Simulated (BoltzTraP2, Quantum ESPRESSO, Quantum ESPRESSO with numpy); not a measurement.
# ZnSe (Stilleite): band edges, effective masses and transport, part 4 of 4

Aim: where do the bands of ZnSe (Stilleite) have their extrema, how heavy are electrons and holes, and what Seebeck coefficient follows?

Quantum ESPRESSO 7.5; DFT LDA, scalar-relativistic, plane waves, PseudoDojo norm-conserving pseudopotentials.

So far, gap on the ground-state mesh (eV): step 2 (a first look on a coarse mesh) 1.03; step 3 (ground state) 1.03.

**6. Transport from the interpolated bands**

The bands are interpolated by star functions and summed on a fine mesh. With rigid bands and one relaxation time τ, the Seebeck coefficient is free of τ and the conductivities scale with it.

This step: DFT LDA, scalar-relativistic, plane waves, PseudoDojo norm-conserving pseudopotentials (Quantum ESPRESSO with numpy post-processing).

Numbers from this step:

```yaml
hole_density_of_states_mass_at_300_k: 1.85 m_e, all valleys
electron_density_of_states_mass_at_300_k: 0.0847 m_e, all valleys; rough where light
gap_used: 1.030 eV
```

Rigid bands, constant relaxation time; rows that the mesh does not resolve are left out; x, y and z agree. Transport, by row:

| T (K) | doping (cm^-3, + holes) | mu - E_VBM (eV) | S x (uV/K) | sigma/tau x (1/(Ω m s)) | kappa_e/tau x (W/(m K s)) | S² sigma/tau x (W/(m K² s)) | R_H, B along z (cm³/C) | Lorenz number (1e-8 V²/K²) | conductivity mass (m_e) | minority/majority carriers | mean S with tau ~ 1/DOS (uV/K) |
| --- | --- | --- | --- | --- | --- | --- | --- | --- | --- | --- | --- |
| 300 | -3.00e20 | 1.989 | -12.4 | 3.06e19 | 2.24e14 | 4.68e9 | -0.0197 | 2.44 | 0.276 | 8.20e-35 | 3.2 |
| 300 | -1.00e20 | 1.627 | -18.3 | 1.48e19 | 1.08e14 | 4.98e9 | -0.0618 | 2.42 | 0.19 | 3.00e-28 | -4.8 |
| 300 | -3.00e19 | 1.357 | -31.4 | 6.23e18 | 4.46e13 | 6.14e9 | -0.208 | 2.39 | 0.136 | 3.40e-23 | -10.6 |
| 300 | 1.00e17 | 0.1666 | 785.7 | 4.41e15 | 2.35e10 | 2.72e9 | 71.9 | 1.78 | 0.64 | 1.90e-14 | 735.5 |
| 300 | 1.00e18 | 0.107 | 587.4 | 4.41e16 | 2.35e11 | 1.52e10 | 7.19 | 1.78 | 0.639 | 1.90e-16 | 537.3 |
| 300 | 3.00e18 | 0.0783 | 492.8 | 1.32e17 | 7.05e11 | 3.21e10 | 2.39 | 1.78 | 0.639 | 2.10e-17 | 443.2 |
| 300 | 1.00e19 | 0.0463 | 389.6 | 4.42e17 | 2.36e12 | 6.71e10 | 0.713 | 1.78 | 0.637 | 1.80e-18 | 341.4 |
| 300 | 3.00e19 | 0.0153 | 296.4 | 1.33e18 | 7.15e12 | 1.17e11 | 0.234 | 1.79 | 0.634 | 1.80e-19 | 251.9 |
| 300 | 1.00e20 | -0.0245 | 197 | 4.50e18 | 2.48e13 | 1.75e11 | 0.0675 | 1.83 | 0.626 | 1.20e-20 | 161.2 |
| 300 | 3.00e20 | -0.0766 | 115 | 1.35e19 | 8.19e13 | 1.78e11 | 0.0214 | 2.02 | 0.627 | 5.30e-22 | 86.4 |
| 300 | 1.00e21 | -0.1817 | 56.5 | 4.23e19 | 2.93e14 | 1.35e11 | 0.00594 | 2.31 | 0.666 | 2.70e-24 | 35.1 |
| 600 | -3.00e20 | 1.982 | -24 | 3.04e19 | 4.44e14 | 1.76e10 | -0.0198 | 2.43 | 0.278 | 1.40e-17 | 7.3 |
| 600 | -1.00e20 | 1.619 | -36.4 | 1.47e19 | 2.11e14 | 1.94e10 | -0.0623 | 2.4 | 0.192 | 4.80e-14 | -5.6 |
| 600 | -3.00e19 | 1.346 | -64.1 | 6.06e18 | 8.26e13 | 2.49e10 | -0.21 | 2.27 | 0.14 | 3.10e-11 | -22.1 |
| 600 | -1.00e19 | 1.188 | -111.4 | 2.42e18 | 3.05e13 | 3.00e10 | -0.633 | 2.1 | 0.116 | 2.00e-9 | -47.3 |
| 600 | -3.00e18 | 1.077 | -188.8 | 8.01e17 | 9.28e12 | 2.85e10 | -2.11 | 1.93 | 0.106 | 5.60e-8 | -121.4 |
| 600 | -1.00e18 | 1.005 | -274.1 | 2.76e17 | 3.08e12 | 2.08e10 | -6.32 | 1.86 | 0.102 | 6.90e-7 | -208.3 |
| 600 | -1.00e17 | 0.878 | -467.8 | 2.81e16 | 3.08e11 | 6.16e9 | -63.2 | 1.82 | 0.1 | 8.00e-5 | -403.2 |
| 600 | 1.00e17 | 0.3903 | 866.5 | 4.39e15 | 5.29e10 | 3.30e9 | 64.4 | 2.01 | 0.642 | 8.10e-5 | 710.6 |
| 600 | 1.00e18 | 0.2712 | 669.2 | 4.39e16 | 4.66e11 | 1.97e10 | 6.47 | 1.77 | 0.642 | 8.10e-7 | 624.1 |
| 600 | 3.00e18 | 0.2142 | 574.6 | 1.32e17 | 1.40e12 | 4.35e10 | 2.15 | 1.77 | 0.642 | 9.00e-8 | 530.5 |
| 600 | 1.00e19 | 0.1514 | 471.1 | 4.39e17 | 4.66e12 | 9.74e10 | 0.646 | 1.77 | 0.642 | 8.00e-9 | 427.3 |
| 600 | 3.00e19 | 0.0928 | 377 | 1.32e18 | 1.41e13 | 1.87e11 | 0.214 | 1.78 | 0.642 | 8.60e-10 | 333.7 |
| 600 | 1.00e20 | 0.0243 | 275.3 | 4.38e18 | 4.77e13 | 3.32e11 | 0.0636 | 1.82 | 0.644 | 6.90e-11 | 233.6 |
| 600 | 3.00e20 | -0.0501 | 186.9 | 1.30e19 | 1.49e14 | 4.55e11 | 0.0206 | 1.91 | 0.65 | 5.40e-12 | 147.9 |
| 600 | 1.00e21 | -0.1698 | 105.8 | 4.16e19 | 5.29e14 | 4.66e11 | 0.00579 | 2.12 | 0.677 | 1.60e-13 | 72 |
| 900 | -1.00e20 | 1.605 | -55 | 1.44e19 | 3.04e14 | 4.36e10 | -0.063 | 2.34 | 0.196 | 3.70e-9 | -9.6 |
| 900 | -3.00e19 | 1.327 | -94.9 | 5.81e18 | 1.13e14 | 5.23e10 | -0.213 | 2.17 | 0.146 | 4.40e-7 | -36.8 |
| 900 | -1.00e19 | 1.159 | -155.2 | 2.26e18 | 4.06e13 | 5.45e10 | -0.643 | 2 | 0.125 | 1.20e-5 | -82.7 |
| 900 | -3.00e18 | 1.028 | -242.1 | 7.33e17 | 1.25e13 | 4.30e10 | -2.14 | 1.89 | 0.115 | 2.10e-4 | -167 |
| 900 | -1.00e18 | 0.9315 | -330.5 | 2.51e17 | 4.37e12 | 2.74e10 | -6.41 | 1.93 | 0.112 | 0.0022 | -256.3 |
| 900 | -1.00e17 | 0.7613 | -469.6 | 3.12e16 | 2.32e12 | 6.87e9 | -50.6 | 8.26 | - | 0.16 | -437.5 |
| 900 | 1.00e17 | 0.6209 | 125.4 | 1.01e16 | 5.78e12 | 1.59e8 | -67 | 63.5 | - | 0.16 | -581.6 |
| 900 | 1.00e18 | 0.4561 | 698.9 | 4.33e16 | 2.01e12 | 2.11e10 | 5.4 | 5.17 | 0.652 | 0.0024 | -151.3 |
| 900 | 3.00e18 | 0.3709 | 623.7 | 1.28e17 | 2.52e12 | 4.98e10 | 2.01 | 2.19 | 0.661 | 2.60e-4 | 398.9 |
| 900 | 1.00e19 | 0.277 | 522.4 | 4.26e17 | 7.06e12 | 1.16e11 | 0.609 | 1.84 | 0.662 | 2.30e-5 | 458.1 |
| 900 | 3.00e19 | 0.1904 | 428.3 | 1.28e18 | 2.09e13 | 2.34e11 | 0.203 | 1.82 | 0.662 | 2.60e-6 | 379.9 |
| 900 | 1.00e20 | 0.0919 | 326 | 4.24e18 | 7.00e13 | 4.51e11 | 0.0604 | 1.83 | 0.664 | 2.20e-7 | 279.9 |
| 900 | 3.00e20 | -0.0075 | 235.4 | 1.26e19 | 2.14e14 | 6.99e11 | 0.0198 | 1.89 | 0.67 | 2.00e-8 | 190.7 |
| 900 | 1.00e21 | -0.1484 | 145.9 | 4.08e19 | 7.45e14 | 8.68e11 | 0.00562 | 2.03 | 0.691 | 9.70e-10 | 104.3 |

Mean of the diagonal. The Seebeck coefficient by p-type doping:

| p-type doping (cm^-3) | 300 K (μV/K) | 600 K (μV/K) | 900 K (μV/K) |
| --- | --- | --- | --- |
| 1.0e17 | 786 | 866 | 125 |
| 1.0e18 | 587 | 669 | 699 |
| 3.0e18 | 493 | 575 | 624 |
| 1.0e19 | 390 | 471 | 522 |
| 3.0e19 | 296 | 377 | 428 |
| 1.0e20 | 197 | 275 | 326 |
| 3.0e20 | 115 | 187 | 235 |
| 1.0e21 | 56.5 | 106 | 146 |

Table of density of states by energy, zero at the valence-band maximum; read off at these points:

| energy (eV) | density of states (states/eV/cell) |
| --- | --- |
| -1.50 | 1.75 |
| -1.40 | 1.74 |
| -1.30 | 1.72 |
| -1.20 | 1.73 |
| -1.10 | 1.70 |
| -1.00 | 1.73 |
| -0.90 | 1.73 |
| -0.88 | 1.80 |
| -0.80 | 1.31 |
| -0.70 | 1.02 |
| -0.60 | 0.867 |
| -0.50 | 0.725 |
| -0.40 | 0.614 |
| -0.30 | 0.499 |
| -0.20 | 0.396 |
| -0.10 | 0.252 |
| 0.00 | 0.024 |
| 0.10 | 0 |
| 0.20 | 0 |
| 0.30 | 0 |
| 0.40 | 0 |
| 0.50 | 0 |
| 0.60 | 0 |
| 0.70 | 0 |
| 0.80 | 0 |
| 0.90 | 0 |
| 1.00 | 0 |
| 1.10 | 0.003 |
| 1.20 | 0.00500 |
| 1.30 | 0.01 |
| 1.40 | 0.00600 |
| 1.50 | 0.014 |
| 1.60 | 0.018 |
| 1.70 | 0.0220 |
| 1.80 | 0.024 |
| 1.90 | 0.0210 |
| 2.00 | 0.039 |
| 2.10 | 0.044 |
| 2.20 | 0.056 |
| 2.30 | 0.0680 |
| 2.40 | 0.185 |
| 2.50 | 0.285 |

The hot, lightly doped rows show conduction by both carriers. Its onset is set by the gap, which a semilocal level does not get right.

Settings: bands on 20×20×20 points, 1607 star functions (5 a point), sums on 120×120×120; no shift of the gap.

The thermal density-of-states mass of electrons, 0.085 mₑ, agrees with 0.078 mₑ from the curvature and the valley count.

**7. BoltzTraP2**

BoltzTraP2 reads the same dense bands, as an independent check.

This step: DFT LDA, scalar-relativistic, plane waves, PseudoDojo norm-conserving pseudopotentials; rigid bands, constant relaxation time (BoltzTraP2 26.3.1).

Launch:

```
btp2 -vv -n 8 interpolate -m 10 -e -0.1 -E 0.1 x.save
btp2 -vv -n 8 integrate interpolation.bt2 300:801:250
```

Numbers of over 12 decimals in the logs are rounded to 6 here.

The log of the run:

```text
[... loader messages cut ...]
INFO    │ successfully loaded a Quantum ESPRESSO calculation
INFO    │ Fermi energy: 0.296427
INFO    │ Number of independent second-order linear response tensors: 1
INFO    │ Nvalence (before BANDANA) = 36
INFO    │ BANDANA output
INFO    │ 15 0.102135 0.296427 True
INFO    │ 16 0.178943 0.296427 True
INFO    │ 17 0.197470 0.296427 True
INFO    │ 18 0.334283 0.493028 True
INFO    │ Nvalence (after BANDANA chops off low and high lying bands) = 6.0
INFO    │ there are 256 irreducible k points in the input
INFO    │ 2560 irreducible k points have been requested
INFO    │ 48 unique rotations
INFO    │ 122880 total k points in the sphere
INFO    │ 2934 irreducible k points have been generated
INFO    │ the interpolation took 1.3 s
INFO    │ about to save the results to <dir>
INFO    │ saving the results took 0.165 s
INFO    │ successfully loaded a BT2 calculation
INFO    │ Fermi energy: 0.296427
INFO    │ sucessfully loaded interpolation.bt2
INFO    │ rebuilding the bands took 1.01 s
INFO    │ computing the DOS took 0.595 s
INFO    │ smoothing the DOS took 0.000713 s
INFO    │ Temperatures: [300. 550. 800.]
INFO    │ Fermi level from DFT: 0.296427
INFO    │ Refined Fermi level: 0.315359
INFO    │ Intrinsic chemical potential for each T: [0.31535888 0.31535888 0.31535888]
INFO    │ Chemical potentials: [0.12572059 0.12619528 0.12666997 0.12714466 0.12761935 0.12809404
INFO    │  ...
INFO    │ computing the FD moments took 0.259 s
INFO    │ trace output file: interpolation.trace
INFO    │ conductivity/seebeck output file: interpolation.condtens
INFO    │ Hall coefficient output file: interpolation.halltens
INFO    │ JSON output file: interpolation.btj
```

Run time: 7.1 s. Hardware: 8 threads of Arm Neoverse V1, shared host; peak memory 0.64 GiB; 8.5 s of CPU time.

Resolved: 1.6 or more steps of the interpolation mesh to the thermal or Fermi wavevector, and some 400 points in the thermal shell; interpolated between the rows of .condtens and .halltens to the stated doping; x, y and z agree. Transport, by row:

| T (K) | doping (cm^-3, + holes) | mu - E_VBM (eV) | S x (uV/K) | sigma/tau x (1/(Ω m s)) | kappa_e/tau x (W/(m K s)) | R_H xyz, B along z (cm³/C) | resolved by the mesh |
| --- | --- | --- | --- | --- | --- | --- | --- |
| 300 | -1.00e21 | 2.436 | -32.7 | 6.88e19 | 5.71e14 | -0.00507 | yes |
| 300 | -3.00e20 | 1.989 | -18.7 | 3.02e19 | 2.31e14 | -0.0198 | yes |
| 300 | -1.00e20 | 1.626 | -13 | 1.56e19 | 1.04e14 | -0.0589 | no |
| 300 | -3.00e19 | 1.36 | -44.4 | 6.50e18 | 4.02e13 | -0.199 | no |
| 300 | -1.00e19 | 1.204 | -68.2 | 2.43e18 | 1.76e13 | -0.653 | no |
| 300 | -1.00e18 | 1.053 | -179.7 | 2.92e17 | 1.96e12 | -6.56 | no |
| 300 | 1.00e18 | 0.1073 | 588.2 | 4.35e16 | 2.34e11 | 6.83 | yes |
| 300 | 1.00e19 | 0.0465 | 390.5 | 4.36e17 | 2.36e12 | 0.684 | yes |
| 300 | 3.00e19 | 0.0155 | 297.2 | 1.32e18 | 7.16e12 | 0.229 | yes |
| 300 | 1.00e20 | -0.0244 | 198.3 | 4.46e18 | 2.48e13 | 0.0683 | yes |
| 300 | 3.00e20 | -0.0765 | 116.5 | 1.34e19 | 8.10e13 | 0.0217 | yes |
| 300 | 1.00e21 | -0.1814 | 55.9 | 4.20e19 | 2.94e14 | 0.00574 | yes |
| 550 | -1.00e21 | 2.421 | -51.3 | 7.12e19 | 1.09e15 | -0.00495 | yes |
| 550 | -3.00e20 | 1.983 | -22.9 | 3.05e19 | 4.04e14 | -0.0197 | yes |
| 550 | -1.00e20 | 1.62 | -32.4 | 1.50e19 | 1.94e14 | -0.0612 | yes |
| 550 | -3.00e19 | 1.35 | -60.8 | 6.07e18 | 7.59e13 | -0.21 | no |
| 550 | -1.00e19 | 1.191 | -102.2 | 2.41e18 | 2.84e13 | -0.642 | no |
| 550 | -1.00e18 | 1.013 | -261.5 | 2.76e17 | 2.86e12 | -6.42 | no |
| 550 | 1.00e18 | 0.2424 | 659.2 | 4.38e16 | 4.21e11 | 6.51 | yes |
| 550 | 1.00e19 | 0.1324 | 461.1 | 4.38e17 | 4.24e12 | 0.65 | yes |
| 550 | 3.00e19 | 0.0784 | 367.1 | 1.31e18 | 1.28e13 | 0.216 | yes |
| 550 | 1.00e20 | 0.0148 | 265.5 | 4.38e18 | 4.35e13 | 0.0643 | yes |
| 550 | 3.00e20 | -0.0556 | 177.4 | 1.30e19 | 1.37e14 | 0.0209 | yes |
| 550 | 1.00e21 | -0.1722 | 98 | 4.16e19 | 4.92e14 | 0.00579 | yes |
| 800 | -1.00e21 | 2.4 | -68.2 | 7.18e19 | 1.67e15 | -0.00496 | yes |
| 800 | -3.00e20 | 1.974 | -33.3 | 3.02e19 | 5.98e14 | -0.0198 | yes |
| 800 | -1.00e20 | 1.61 | -48.6 | 1.47e19 | 2.73e14 | -0.0621 | yes |
| 800 | -3.00e19 | 1.335 | -86 | 5.87e18 | 1.04e14 | -0.213 | no |
| 800 | -1.00e19 | 1.169 | -140.8 | 2.29e18 | 3.77e13 | -0.646 | no |
| 800 | -1.00e18 | 0.9565 | -313.1 | 2.56e17 | 3.83e12 | -6.47 | yes |
| 800 | 1.00e18 | 0.393 | 702.5 | 4.29e16 | 8.00e11 | 6.11 | yes |
| 800 | 1.00e19 | 0.2336 | 507.6 | 4.28e17 | 6.15e12 | 0.62 | yes |
| 800 | 3.00e19 | 0.1563 | 413.4 | 1.28e18 | 1.85e13 | 0.206 | yes |
| 800 | 1.00e20 | 0.0679 | 311.1 | 4.27e18 | 6.23e13 | 0.0615 | yes |
| 800 | 3.00e20 | -0.023 | 221 | 1.27e19 | 1.92e14 | 0.0201 | yes |
| 800 | 1.00e21 | -0.1564 | 133.4 | 4.09e19 | 6.73e14 | 0.00567 | yes |

Where its mesh resolves the carriers it lies within 7 µV/K of the own sums, in the mean over directions.

**8. Results**

| Quantity | Value |
| --- | --- |
| gap | 1.030 eV, direct |
| valence-band maximum | Γ |
| conduction-band minimum | Γ |
| electron masses (mₑ) | 0.0784, 0.0784, 0.0784 |
| hole masses along [100], from the top branch down (mₑ) | 0.593, 0.593, 0.0817 |
| hole masses along [111], from the top branch down (mₑ) | 1.3, 1.3, 0.0711 |
| Seebeck coefficient at 300 K, p-type 1e19 cm⁻³ (x, y, z) | 390, 390, 390 µV/K |

ZnSe (Stilleite) has a direct gap of 1.03 eV at this level, from Γ to Γ, with conductivity masses of 0.078 mₑ (from the curvature) for electrons and 0.64 mₑ (thermal average) for holes. The conduction valley is nearly isotropic. The valence top is 3-fold degenerate, so holes have several branches whose masses depend on direction. Spin–orbit coupling, left out here, would split a branch off, which lowers the hole density of states and the p-type Seebeck coefficient. At 1e20 cm⁻³ and 300 K the power factor over τ is larger for holes, by a factor of 35; equal relaxation times are assumed, which favours heavy bands. At low doping and high temperature, carriers excited across this gap cut the Seebeck coefficient and raise the Lorenz number. BoltzTraP2 and the finer own interpolation differ by 1 µV/K in the median over 7 shared points, 6 at most. In a two-band k·p picture mₑ/m* = 1 + E_P/E_g, which gives a Kane energy of 12 eV: the mass scales with the gap, so a level that opens the gap makes the electrons heavier. Between 1e17 and 1e18 cm⁻³ the Seebeck coefficient of holes falls by 198 µV/K, the (k/e) ln 10 = 198 µV/K a decade of a non-degenerate gas. Semilocal functionals usually give gaps that are too small, and light masses that are too light along with them. Spin–orbit coupling is left out, which can shift and split bands of the heavier elements.

[Launcher and loader lines and one remark on files are left out of these logs.]

[Logs are printed without paths, hosts, clocks, repeated set-up lines and the standing remarks that a program may print on its own settings, such as how far it seeks lower states.]

[Hosts, paths, dates, database ids (printed as entryN), source tags and the programs' standing remarks are cut or masked in the printed files.]
